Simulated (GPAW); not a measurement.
# AlN: accuracy against cost in an optics calculation

Aim: the local-field cutoff that the static response and the spectrum of AlN need.

Program: GPAW 26.7.0. Level of theory: DFT, PBE, plane-wave PAW (GPAW data sets), scalar-relativistic, RPA, optical limit. Results are calculated unless marked as measured.

The database entry behind the starting cell differs from later determinations by our own check (inner coordinate u about 0.002 short), so it need not match the best structure at ambient conditions.

**1. The structure**

It takes space group P6_3mc (No. 186, hexagonal). The conventional cell has a = 3.113 Å, b = 3.113 Å, c = 4.981 Å, α = 90.00°, β = 90.00°, γ = 120.00°. Al has 4 N at 1.89 Å nearest. N has 4 Al at 1.89 Å nearest. Farther neighbours and most contacts between anions are not listed.

Coordinates:

```xyz
4
Lattice="3.1130 0.0000 0.0000 -1.5565 2.6959 0.0000 0.0000 0.0000 4.9810" Properties=species:S:1:pos:R:3 pbc="T T T"
Al    1.5565    0.8986    2.4905
Al    0.0000    1.7973    0.0000
N     1.5565    0.8986    4.3833
N     0.0000    1.7973    1.8928
```

**2. Spectrum**

Local fields come from the short-wavelength part of the response; the cutoff sets how many plane waves describe it.

df.py

```python
from gpaw.response.df import DielectricFunction

df = DielectricFunction('full.gpw', frequencies={'type': 'nonlinear', 'domega0': 0.03, 'omega2': 8},
                        ecut=15,
                        eta=0.12,
                        nbands=33,
                        txt='df.txt')
for direction in ['x']:
    df.get_dielectric_function(xc='RPA', direction=direction, filename=f'df_{direction}.csv')
```

Run with:

```console
$ OMP_NUM_THREADS=1 python df.py
```

Numbers of over 12 decimals in the logs are rounded to 6 here.

Log:

```text
Using integrator: PointIntegrator
NonLinearFrequencyDescriptor(from 0.000 to 50.231 eV, 466 points)
Nonperiodic BCs:  [False False False]
Using integrator: PointIntegrator
NonLinearFrequencyDescriptor(from 0.000 to 50.231 eV, 466 points)
Nonperiodic BCs:  [False False False]

Calculating chi0 body with:
    Ground state adapter containing:
    Number of spins: 1
    Number of kpoints: 1008
    Number of irreducible kpoints: 112
    Number of completely occupied states: 8
    Number of partially occupied states: 8

    Linear response parametrization:
    q_c: [0.0, 0.0, 0.0]
[...]
Calculating chi0 optical extensions with:
    Ground state adapter containing:
    Number of spins: 1
    Number of kpoints: 1008
    Number of irreducible kpoints: 112
    Number of completely occupied states: 8
    Number of partially occupied states: 8

    Linear response parametrization:
    Number of frequency points: 466
    Planewave cutoff: 15.0
    Number of bands: 33
    Number of planewaves: 3
    Broadening (eta): 0.12
Integrating chi0 head and wings.

Symmetries of q_c:
    Direct symmetries (Uq -> q): 6
    Indirect symmetries (TUq -> q): 6
In total 12 allowed symmetries.

112 groups of equivalent kpoints. 88.888889% reduction.

Integral kind: spectral function wings
```

Run time: 14 s. Hardware: 1 thread of Arm Neoverse V1, shared host; peak memory 0.21 GiB.

Values under the direct gap are tails of Lorentzian lines. The Im ε, E ∥ x by photon energy; read off at these points:

```
photon energy (eV)  Im ε, E ∥ x
             0.000            0
             0.250      0.00297
             0.500      0.00598
             0.750      0.00907
             1.000       0.0123
             1.250       0.0157
             1.500       0.0194
             1.750       0.0234
             2.000       0.0278
             2.250       0.0328
             2.500       0.0385
             2.750       0.0453
             3.000       0.0534
             3.250       0.0636
             3.500       0.0772
             3.750       0.0970
             4.000        0.134
             4.250        0.265
             4.500        0.355
             4.750        0.890
             5.000        0.877
             5.250         1.05
             5.500         1.01
             5.750         1.92
             6.000         2.58
             6.250         2.82
             6.500         4.82
             6.750         5.49
             7.000         6.71
             7.250         7.56
             7.500         7.66
             7.750         8.49
             7.966         9.42
             8.000         9.20
             8.250         6.39
             8.500         7.11
             8.750         6.56
             9.000         5.05
             9.250         4.66
             9.500         4.37
             9.750         4.19
            10.000         4.62
            10.250         4.81
            10.500         5.08
            10.750         5.99
            10.808         6.08
            11.000         5.42
            11.250         4.72
            11.500         4.81
            11.750         5.53
            11.788         5.65
            12.000         5.19
            12.250         5.23
            12.500         5.17
            12.750         4.75
            13.000         4.56
            13.250         3.67
            13.500         3.53
            13.750         3.32
```

**3. Local-field cutoff**

This series holds local fields. The dielectric matrix grows with this cutoff, and its cost grows faster.

Edit df.py of step 2 so:

```diff
@@ -3,3 +3,3 @@
 df = DielectricFunction('full.gpw', frequencies={'type': 'nonlinear', 'domega0': 0.03, 'omega2': 8},
-                        ecut=15,
+                        ecut=25,
                         eta=0.12,
```

The other runs of the series differ from it in this setting alone.

```
local-field cutoff  electronic dielectric constant ε∞ along x  against the last (%)  main peak (eV)  curve against the last (%)  time  memory (GiB)
             15 eV                                      4.561                 +9.53            7.95                        18.2  14 s          0.21
             25 eV                                      4.435                 +6.51            7.96                        12.7  14 s          0.21
             35 eV                                      4.273                 +2.63            7.96                         7.0  14 s          0.22
             90 eV                                      4.173                 +0.22            7.98                         0.3  17 s           0.4
            110 eV                                      4.167                 +0.08            7.98                         0.2  18 s          0.47
            140 eV                                      4.164                 +0.00            7.98                         0.0  20 s          0.66
```

The curve's departure is the area between Im ε of a run and of the last, over the area under the last, as far as both reach. Times are for 1 thread of Arm Neoverse V1, shared host.

The Im ε has structure finer than the step of the table below, so its rows give means over 0.5 eV, whole bins alone (the curve runs from 0 to 14.0 eV). Peaks (eV: height): 15 eV 7.97: 9.42, 8.52: 7.20, 10.81: 6.08; 90 eV 7.97: 8.32, 8.58: 6.50; 140 eV 7.97: 8.30, 8.58: 6.50.

The runs together. Im ε against photon energy; means over each step:

```
photon energy (eV)    15 eV    90 eV   140 eV
               0.5  0.00599  0.00515  0.00512
               1.0   0.0123   0.0106   0.0105
               1.5   0.0194   0.0167   0.0166
               2.0   0.0279   0.0240   0.0238
               2.5   0.0387   0.0332   0.0330
               3.0   0.0538   0.0462   0.0458
               3.5   0.0782   0.0673   0.0668
               4.0    0.148    0.129    0.128
               4.5    0.446    0.394    0.390
               5.0     1.02    0.902    0.890
               5.5     1.17    0.986    0.971
               6.0     2.46     2.06     2.03
               6.5     4.53     3.64     3.58
               7.0     6.62     5.39     5.34
               7.5     7.73     6.42     6.39
               8.0     8.44     7.53     7.52
               8.5     6.69     6.09     6.09
               9.0     5.19     5.04     5.04
               9.5     4.41     4.12     4.12
              10.0     4.56     3.81     3.81
              10.5     5.25     3.95     3.96
              11.0     5.43     3.99     4.00
              11.5     4.93     3.59     3.60
              12.0     5.31     4.08     4.08
              12.5     5.11     4.26     4.26
              13.0     4.39     4.18     4.18
              13.5     3.51     3.61     3.60
```

From 90 eV on, the result stays within 1 % of the last run, at 84 % of its time. The whole curve is within 5 % from 90 eV on.

**4. What came out**

```
local-field cutoff : 90 eV (4.173, 17 s)
```

In words: Settings that hold the static response within 1 %: local-field cutoff: 90 eV. The cheapest run is off by 9.5 %. For the whole curve within 5 %: local-field cutoff: 90 eV. The other settings weren't varied here. Convergence concerns the numerics only. Excitons and phonon-assisted transitions are missing; PBE gaps are as a rule too small, which pulls the onset down and ε∞ up. The sum runs over mesh points, so small or evenly spaced maxima can still be ripples of the mesh. The local-field cutoff is low, so local fields may not be converged.

[Machine, clock and banner lines and Python warnings are left out of the logs.]

[Logs are printed without paths, hosts, clocks, repeated set-up lines and the standing remarks that a program may print on its own settings, such as how far it seeks lower states.]

[Hosts, paths, dates, database ids (printed as entryN), source tags and the programs' standing remarks are cut or masked in the printed files.]
